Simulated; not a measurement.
# MgPd3: unfolded bands

Aim: the bands of MgPd3 unfolded onto the small cell's zone, to see what the superstructure does to them.

Main program and level: unnamed code; DFT, LDA, plane-wave PAW, default files, scalar-relativistic, in the first sound run; inputs show where later runs differ.

Report form: the programs' logs are mostly left out.

## Step 1: Starting point

The structure is tetragonal, space group I4/mmm (No. 139). Conventional cell: a = 3.931 Å, b = 3.931 Å, c = 15.792 Å, α = 90.00°, β = 90.00°, γ = 90.00°. Pd has 4 Mg at 2.78 Å and 8 Pd at 2.78 to 2.79 Å nearest. Nearest to Pd lie 8 Pd at 2.78 Å and 4 Mg at 2.80 Å. Nearest to Pd lie 4 Mg at 2.77 Å and 8 Pd at 2.78 to 2.79 Å. Mg has 12 Pd at 2.77 to 2.80 Å nearest. Farther neighbours are not listed.

## Step 2: Effective bands

The supercell folds the bands of 8 small cells together. Projecting each state on the small cell's wave vectors undoes that and gives the initial-state part of what angle-resolved photoemission maps, without matrix elements.

File input.yaml:

```yaml
crystal:
  lattice:
    - [-1.9653027398, 1.9653027398, 7.8962177233]
    - [1.9653027398, -1.9653027398, 7.8962177233]
    - [1.9653027398, 1.9653027398, -7.8962177233]
  atoms:
    - { symbol: Pd, position: [0.62533074, 0.62533074, 0.0] }
    - { symbol: Pd, position: [0.37466926, 0.37466926, 0.0] }
    - { symbol: Pd, position: [0.75, 0.25, 0.5] }
    - { symbol: Pd, position: [0.25, 0.75, 0.5] }
    - { symbol: Pd, position: [0.5, 0.0, 0.5] }
    - { symbol: Pd, position: [0.0, 0.5, 0.5] }
    - { symbol: Mg, position: [0.87642897, 0.87642897, 0.0] }
    - { symbol: Mg, position: [0.12357103, 0.12357103, 0.0] }
kpoints:
  mp_grid: { grid: [12, 12, 12] }
  band_path:
    path:
      - [[0.0, 0.0, 0.0], [0.0, 0.0, 0.5], [0.25, 0.25, 0.25], [0.0, 0.5, 0.0], [0.0, 0.0, 0.0], [0.5, 0.5, -0.5], [0.265487, 0.734513, -0.265487]]
      - [[-0.265487, 0.265487, 0.265487], [0.0, 0.0, 0.0]]
      - [[0.0, 0.0, 0.5], [-0.030974, 0.030974, 0.5]]
      - [[0.5, 0.5, -0.030974], [0.5, 0.5, -0.5]]
    npoints: 5
scf:
  occupations: { method: fermi_dirac, width: 0.05 }
  n_extra_bands: 11
hamiltonian:
  xc: lda
  pseudopotentials: { kind: paw }
output:
  forces: true
  stress: true
  dos:
    projected: true
    de: 0.05
    e_range: [-30, 12]
    nscf_kmesh: { grid: [18, 18, 18] }
  fatbands: true
  eigenstates:
    kpoints:
      - [0.0, 0.0, 0.0]
      - [0.04160492, -0.04160492, 0.04160492]
      - [0.08320983, -0.08320983, 0.08320983]
      - [0.12481475, -0.12481475, 0.12481475]
      - [0.16641967, -0.16641967, 0.16641967]
      - [0.20802458, -0.20802458, 0.20802458]
      # [... 46 more points ...]
      - [0.41604933, -0.41604933, -0.41753133]
      - [0.45765417, -0.45765417, -0.45913617]
    e_range: [-9.0, 4.0]
    unfold: { supercell_matrix: [[3, 1, -2], [1, 3, -2], [-2, -2, 3]] }
```

On the command line:

```sh
$ dft run input.yaml --threads 4 --pin off --max-ram 10240MiB --backend cpu --events-out ev --progress --plain --runs-dir out
```

Wall time 59 s (4 threads of Intel Xeon Platinum 8488C (Sapphire Rapids), shared host); peak memory 2.1 GiB.

Numbers from this step:

```
free energy                                    : -44874.4623 eV
energy at zero smearing                        : -44874.4287 eV
smearing term TS                               : 0.06720 eV
Fermi energy                                   : 16.04 eV
symmetry operations                            : 16
pressure                                       : -8.079 GPa
zero of energy                                 : Fermi level
share of occupied states in no projected shell : 0.0557 of the occupied states in the window
DOS at the Fermi level                         : 8.687 states/eV/cell
```

A(k,E), total over k along the path and E. Zero: Fermi level.

Ten even steps from '0' (0.01 eV⁻¹) to '9' (1.71 eV⁻¹), each cell a mean:
```
000001100000000000000003000000
000004000000000000000011000000
000002210000100000000140000001
000014652101100000000451012247
211136564211211122111653332365
864596235332344787646633221342
466673124655589645798543344421
756841122345676677778444332211
888721112323533787445446534321
123410001344345312454565555200
112210002489764111232223565310
233443237765433322232112676642
321378995423511233212334334589
100354333111230011013332111233
001312321000040000034221000013
003100000000013000130000000000
014000000000004100320000000000
141000000000001412400000000000
630000000000000366100000000000
200000000000000021000000000000
000000000000000000000000000000
000000000000000000000000000000
```
Columns: k along the path (Å⁻¹) from 0 to 7.16 (not evenly spaced); rows upwards: E (eV) from -8.7 to 1.88.

Electronic bands along the path, in eV, zero at the Fermi level; # counts the bands kept:

```csv
point,#28,#29,#30,#31,#32,#33,#34,#35
Γ,-0.56,-0.49,-0.49,-0.36,0.29,0.36,2.52,4.20
0.60 of the way,-0.99,-0.88,-0.25,-0.17,-0.08,-0.04,1.68,1.75
X,-0.75,-0.40,-0.21,-0.09,0.21,0.24,0.32,0.74
0.40 of the way,-0.75,-0.37,-0.32,-0.21,0.20,0.34,0.46,0.74
P,-0.76,-0.75,-0.33,-0.21,0.14,0.36,0.74,0.96
0.40 of the way,-0.99,-0.72,-0.48,-0.34,-0.26,-0.12,0.38,1.72
N,-1.30,-1.29,-0.71,-0.70,-0.58,-0.01,0.78,1.70
0.40 of the way,-0.87,-0.78,-0.70,-0.53,-0.02,0.08,0.82,1.76
Γ,-0.56,-0.49,-0.49,-0.36,0.29,0.36,2.52,4.20
0.40 of the way,-0.56,-0.33,-0.33,-0.22,0.29,0.36,1.98,3.32
M,-0.09,0.03,0.03,0.17,0.25,0.29,0.36,2.60
0.40 of the way,-0.56,-0.45,-0.31,-0.08,0.03,1.04,1.11,1.30
S,-1.29,-1.24,-0.70,-0.69,-0.67,-0.01,1.08,1.54
jump to S0,-1.29,-1.24,-0.70,-0.69,-0.67,-0.01,1.08,1.54
0.60 of the way,-0.80,-0.66,-0.56,-0.34,-0.24,0.02,2.11,2.27
Γ,-0.56,-0.49,-0.49,-0.36,0.29,0.36,2.52,4.20
jump to X,-0.75,-0.40,-0.21,-0.09,0.21,0.24,0.32,0.74
0.40 of the way,-0.75,-0.40,-0.24,-0.09,0.22,0.25,0.32,0.74
R,-0.75,-0.43,-0.36,-0.08,0.09,0.29,0.41,0.77
jump to G,-0.75,-0.43,-0.36,-0.08,0.09,0.29,0.41,0.77
0.40 of the way,-1.13,-1.04,-0.70,-0.32,-0.09,0.99,2.22,2.37
M,-0.09,0.03,0.03,0.17,0.25,0.29,0.36,2.60
```

Of the projections kept (Pd d, Mg s, not projected), the largest for each band there; the rest of the weight can lie on other orbitals:

```csv
point,#28,#29,#30,#31,#32,#33,#34,#35
Γ,Pd d 1.00,Pd d 0.96,Pd d 0.96,Pd d 1.00,Pd d 1.00,Pd d 1.00,not projected 1.00,not projected 0.96
X,Pd d 1.00,not projected 0.85,Pd d 1.00,Pd d 1.00,not projected 1.00,not projected 0.55,not projected 0.42,not projected 0.81
P,Pd d 0.76,Pd d 1.00,not projected 0.72,Pd d 1.00,not projected 0.97,Mg s 0.53,not projected 0.72,not projected 0.69
N,Pd d 1.00,Pd d 0.94,Pd d 1.00,Pd d 0.91,Pd d 0.59,Pd d 1.00,not projected 0.55,not projected 0.69
Γ,Pd d 1.00,Pd d 0.96,Pd d 0.96,Pd d 1.00,Pd d 1.00,Pd d 1.00,not projected 1.00,not projected 0.96
M,Pd d 1.00,Pd d 1.00,Pd d 1.00,not projected 0.90,not projected 0.85,Pd d 1.00,Pd d 1.00,not projected 1.00
```

Peaks of A(k,E) at the labelled points: for each region the eleven nearest the zero at most, each over 6 % of that point's highest, and the highest may be left out; weight and spread sum the levels within three half widths or 0.3 eV, so near peaks share levels. Peaks of the spectral function:

```
point  weight on  E (eV)  A (1/eV)  weight near the peak  rms spread of levels (eV)
    Γ      total    -7.2     1.575                 0.984                          0
    Γ      total   -3.96     0.754                 0.706                      0.212
    Γ      total   -2.08      2.05                  1.71                      0.165
    Γ      total   -0.84     1.685                 1.321                      0.171
    X      total   -5.06     0.702                 0.368                          0
    X      total   -4.18     2.171                 1.403                      0.046
    X      total   -1.94     0.373                 0.304                      0.183
    X      total   -1.62     0.358                 0.305                      0.187
    X      total   -0.94     0.412                 0.212                      0.149
    X      total    0.02     1.618                 1.451                      0.171
    U      total   -4.48     0.662                 0.574                      0.247
    U      total   -3.66     1.559                 1.414                      0.208
    U      total    -2.8     0.449                 0.163                      0.115
    U      total   -2.08     0.714                 0.424                      0.127
    U      total   -0.98     1.122                 1.301                      0.324
    U      total   -0.42     0.716                 1.113                      0.367
    U      total   -0.06     0.545                 0.528                      0.207
    K      total   -4.26      0.85                  1.41                      0.253
    K      total   -3.76     1.658                  1.67                      0.328
    K      total   -3.28     0.805                 1.414                      0.286
    K      total   -2.48     0.524                 0.588                      0.289
    K      total   -2.08     0.745                 0.544                      0.231
    K      total   -1.24     1.213                 1.152                      0.208
    K      total       0     0.487                 0.272                      0.102
    L      total   -5.04     0.674                  0.36                      0.017
    L      total    -4.4     0.937                 0.638                        0.1
    L      total   -2.66     1.265                 1.203                      0.258
    L      total   -2.26     0.873                 1.198                      0.305
    L      total   -1.64     0.712                 0.646                      0.322
    L      total   -1.04     0.803                 0.679                      0.257
    L      total   -0.08     1.378                 1.436                      0.198
    L      total    0.22     1.516                 1.763                      0.321
    L      total    0.72     0.795                 1.087                      0.236
    W      total   -3.98     1.167                 1.143                       0.28
    W      total    -3.4     1.464                 1.846                      0.401
    W      total   -2.82     0.907                 1.272                      0.382
    W      total   -2.48     1.058                  1.02                      0.254
    W      total   -1.22     1.023                 0.738                      0.209
    W      total   -0.02     0.871                 0.516                          0
```

The DOS has structure finer than the step of the table below, so its rows give means over 0.5 eV, whole bins alone (the curve runs from -8.68 to 6.62 eV). Peaks (eV: height): total -3.98: 18.8, -2.58: 18.0, -1.38: 21.5, -0.97: 15.8; Pd 4d -3.98: 17.7, -2.58: 17.0, -1.38: 20.5, -0.97: 14.7; Pd 5p* -0.68: 1.17, 0.82: 1.46, 3.02: 1.66, 6.22: 2.20; Mg 3s -4.97: 1.12, -4.58: 1.12, -2.58: 0.296, 0.23: 0.473; Mg 3p* -0.68: 0.389, 0.82: 0.485, 3.02: 0.553, 6.22: 0.733.

* holds the states left over by the projection beside any projected weight of its own, shared among the starred shells. DOS against E, zero at the Fermi level; means over each step; values in states/eV/cell:

```csv
E (eV),total,Pd 4d,Pd 5p*,Mg 3s,Mg 3p*,Pd 5s
-8.0,0,0,0,0,0,0
-7.5,0.00150,0,5.0e-5,0.00134,1.6e-5,9.3e-5
-7.0,0.259,9.7e-4,0.0110,0.229,0.00351,0.0143
-6.5,0.605,0.0125,0.0387,0.515,0.0120,0.0261
-6.0,0.900,0.0602,0.0860,0.699,0.0269,0.0276
-5.5,1.31,0.218,0.175,0.832,0.0559,0.0255
-5.0,3.41,1.90,0.366,0.998,0.118,0.0244
-4.5,7.81,6.21,0.504,0.897,0.162,0.0323
-4.0,16.1,15.0,0.550,0.307,0.177,0.0446
-3.5,15.1,14.6,0.306,0.0988,0.0947,0.0157
-3.0,11.4,10.8,0.316,0.147,0.0997,0.00371
-2.5,14.9,14.0,0.530,0.230,0.170,0.00291
-2.0,11.4,10.7,0.472,0.124,0.154,0.00164
-1.5,17.6,16.8,0.545,0.127,0.179,0.00300
-1.0,13.6,12.7,0.589,0.206,0.194,0.00294
-0.5,9.07,7.66,0.761,0.394,0.252,0.00253
0.0,7.02,5.90,0.545,0.392,0.181,0.00225
0.5,1.93,0.683,0.733,0.265,0.244,0.00256
1.0,2.54,0.642,1.32,0.138,0.439,0.00391
1.5,2.31,0.381,1.35,0.126,0.449,0.00299
2.0,2.08,0.285,1.29,0.0765,0.428,0.00263
2.5,2.02,0.217,1.32,0.0387,0.440,0.00179
3.0,2.21,0.191,1.50,0.0251,0.498,0.00120
3.5,2.16,0.151,1.49,0.0207,0.497,9.0e-4
4.0,1.88,0.102,1.32,0.0166,0.440,6.4e-4
4.5,1.65,0.0707,1.18,0.0121,0.392,4.3e-4
5.0,1.32,0.0449,0.948,0.00855,0.316,2.8e-4
5.5,1.93,0.0609,1.37,0.0451,0.455,7.3e-4
6.0,2.90,0.0804,2.00,0.143,0.667,0.00170
```

This run's widths, added to any smearing of the DOS itself: Gaussian 0.15 eV, Lorentzian 0.1 eV plus 0.03 an eV of depth. Intensity against binding energy, zero at the Fermi level; values in % of the maximum within 13 eV:

| binding energy (eV) | 21.2 eV | 60 eV | 1486.7 eV | 5950 eV | 8047.8 eV |
| --- | --- | --- | --- | --- | --- |
| -1.0 | 1.14 | 1.14 | 1.14 | 1.15 | 1.16 |
| -0.5 | 2.20 | 2.20 | 2.20 | 2.23 | 2.24 |
| 0.0 | 26.6 | 26.5 | 26.6 | 26.9 | 27.1 |
| 0.5 | 44.5 | 44.2 | 44.4 | 45.3 | 45.8 |
| 1.0 | 74.8 | 74.7 | 74.8 | 75.1 | 75.2 |
| 1.5 | 94.5 | 94.5 | 94.5 | 94.5 | 94.5 |
| 2.0 | 62.8 | 62.7 | 62.7 | 62.9 | 63.0 |
| 2.5 | 79.4 | 79.4 | 79.4 | 79.7 | 79.8 |
| 3.0 | 63.7 | 63.6 | 63.7 | 63.8 | 63.8 |
| 3.5 | 81.8 | 81.9 | 81.9 | 81.9 | 82.0 |
| 4.0 | 81.8 | 81.7 | 81.8 | 82.5 | 82.9 |
| 4.5 | 38.2 | 37.9 | 38.3 | 39.9 | 40.8 |
| 5.0 | 14.8 | 14.4 | 14.8 | 16.6 | 17.7 |
| 5.5 | 4.56 | 4.23 | 4.58 | 6.11 | 7.00 |
| 6.0 | 2.39 | 2.12 | 2.42 | 3.68 | 4.44 |
| 6.5 | 1.45 | 1.27 | 1.48 | 2.43 | 3.00 |
| 7.0 | 0.899 | 0.807 | 0.916 | 1.39 | 1.69 |
| 7.5 | 0.559 | 0.540 | 0.562 | 0.659 | 0.718 |
| 8.0 | 0.423 | 0.414 | 0.424 | 0.466 | 0.492 |
| 8.5 | 0.338 | 0.332 | 0.338 | 0.364 | 0.379 |

Maxima picked by a test of local sharpness, so broad peaks and shoulders can be missing; peaks within 0.45 eV of a curve's cut are left out. Valence peaks, by row:

```
photon energy (eV)  binding energy (eV)  height (% of the maximum within 13 eV)  main shell  its share (%)
              21.2                  3.7                                   88.22       Pd 4d          99.68
              21.2                  2.6                                   83.11       Pd 4d          99.55
              21.2                  1.4                                     100       Pd 4d          99.68
              21.2                 0.15                                   41.93       Pd 4d          98.96
                60                  3.7                                   88.24       Pd 4d          99.88
                60                  2.6                                   83.06       Pd 4d          99.82
                60                  1.4                                     100       Pd 4d          99.89
                60                 0.15                                   41.76       Pd 4d          99.56
              1487                  3.7                                   88.25       Pd 4d           99.7
              1487                  2.6                                   83.11       Pd 4d           99.6
              1487                  1.4                                     100       Pd 4d          99.73
              1487                 0.15                                   41.91       Pd 4d          99.06
              5950                  3.7                                   88.39       Pd 4d          98.88
              5950                  2.6                                   83.33       Pd 4d          98.68
              5950                  1.4                                     100       Pd 4d          99.06
              5950                 0.15                                   42.51       Pd 4d          97.01
              8048                  3.7                                   88.51       Pd 4d          98.39
              8048                  2.6                                   83.46       Pd 4d          98.17
              8048                  1.4                                     100       Pd 4d          98.71
              8048                 0.15                                   42.83       Pd 4d          95.92
```

Shapes are the site's partial DOS without matrix elements, which overweights lines from ligand s bands. The intensity by emission energy less the core level's binding energy, zero at the Fermi level; read off at these points; values in % of the unpolarised maximum:

```
emission energy less the core level's binding energy (eV)  Pd L-beta2  Mg L2,3
                                                   -8.500        7.21    0.864
                                                   -8.250        7.91     1.09
                                                   -8.000        8.73     1.45
                                                   -7.750        9.68     2.10
                                                   -7.500        10.8     3.73
                                                   -7.250        12.1     9.90
                                                   -7.000        13.7     24.0
                                                   -6.750        15.6     38.3
                                                   -6.500        17.9     49.9
                                                   -6.250        20.8     59.8
                                                   -6.000        24.3     68.4
                                                   -5.750        28.6     75.8
                                                   -5.500        34.0     82.1
                                                   -5.250        40.3     88.3
                                                   -5.000        47.8     97.6
                                                   -4.875        51.9    100.0
                                                   -4.750        56.2     98.8
                                                   -4.500        65.0     87.8
                                                   -4.250        73.6     61.2
                                                   -4.000        81.4     35.2
                                                   -3.750        87.7     17.3
                                                   -3.500        92.3     13.3
                                                   -3.250        95.5     13.9
                                                   -3.000        97.7     16.0
                                                   -2.750        99.1     21.6
                                                   -2.500        99.8     23.5
                                                   -2.375       100.0     21.5
                                                   -2.250       100.0     18.8
                                                   -2.000        99.4     13.2
                                                   -1.750        98.1     12.8
                                                   -1.500        95.6     13.2
                                                   -1.250        91.5     14.3
                                                   -1.000        85.6     21.9
                                                   -0.750        78.3     31.6
                                                   -0.500        69.9     41.6
                                                   -0.250        61.1     38.6
                                                    0.000        52.3     19.2
                                                    0.250        44.1     2.00
                                                    0.500        36.9    0.341
                                                    0.750        30.9    0.266
                                                    1.000        25.9    0.228
                                                    1.250        22.0    0.200
```

Recipe: projected DOS times atomic cross section and asymmetry factor (linear light, 0° from the polarisation), occupied states only, Fermi edge at 300 K, a Lorentzian width of 0.1 eV growing by 0.03 eV per eV of binding energy, and a resolution of 0.15 eV. Curves are cut 10 eV under the photon energy, above any shell that the free atom's threshold puts out of reach, or at the lower edge of the window: 8.7 eV at 21.2 eV, 8.7 eV at 60 eV, 8.7 eV at 1486.7 eV, 8.7 eV at 5950 eV and 8.7 eV at 8047.8 eV. A star in tables and legends marks shells that hold the states left over by the projection (5.6 % of the filled ones), a stand-in for orbitals that the files don't project on. Matrix elements of the solid and inelastic losses aren't modelled, nor non-dipole terms, which matter above 3 keV.

How the area divides among the shells (%):

```csv
shell,21.2 eV,60 eV,1486.7 eV,5950 eV,8047.8 eV
Pd 4d,99.0,99.5,99.0,96.8,95.6
Mg 3s,0.7,0.4,0.7,2.1,2.9
```

Cross sections used, in Mb an electron:

```csv
shell,21.2 eV,60 eV,1486.7 eV,5950 eV,8047.8 eV
Pd 4d,2.7,1.0,0.0016,1.9e-5,6.2e-6
Mg 3s,0.12,0.058,1.8e-4,4.8e-6,2.0e-6
```

(Part 1 of 2 ends here.)

[Logs are printed without paths, hosts, clocks, repeated set-up lines and the standing remarks that a program may print on its own settings, such as how far it seeks lower states.]

[Hosts, paths, dates, database ids (printed as entryN), source tags and the programs' standing remarks are cut or masked in the printed files.]

[Maps of the electrostatic potential energy from the program leave out the sawtooth potential of an applied field or a dipole correction, so their vacuum need not be flat; work functions include it.]
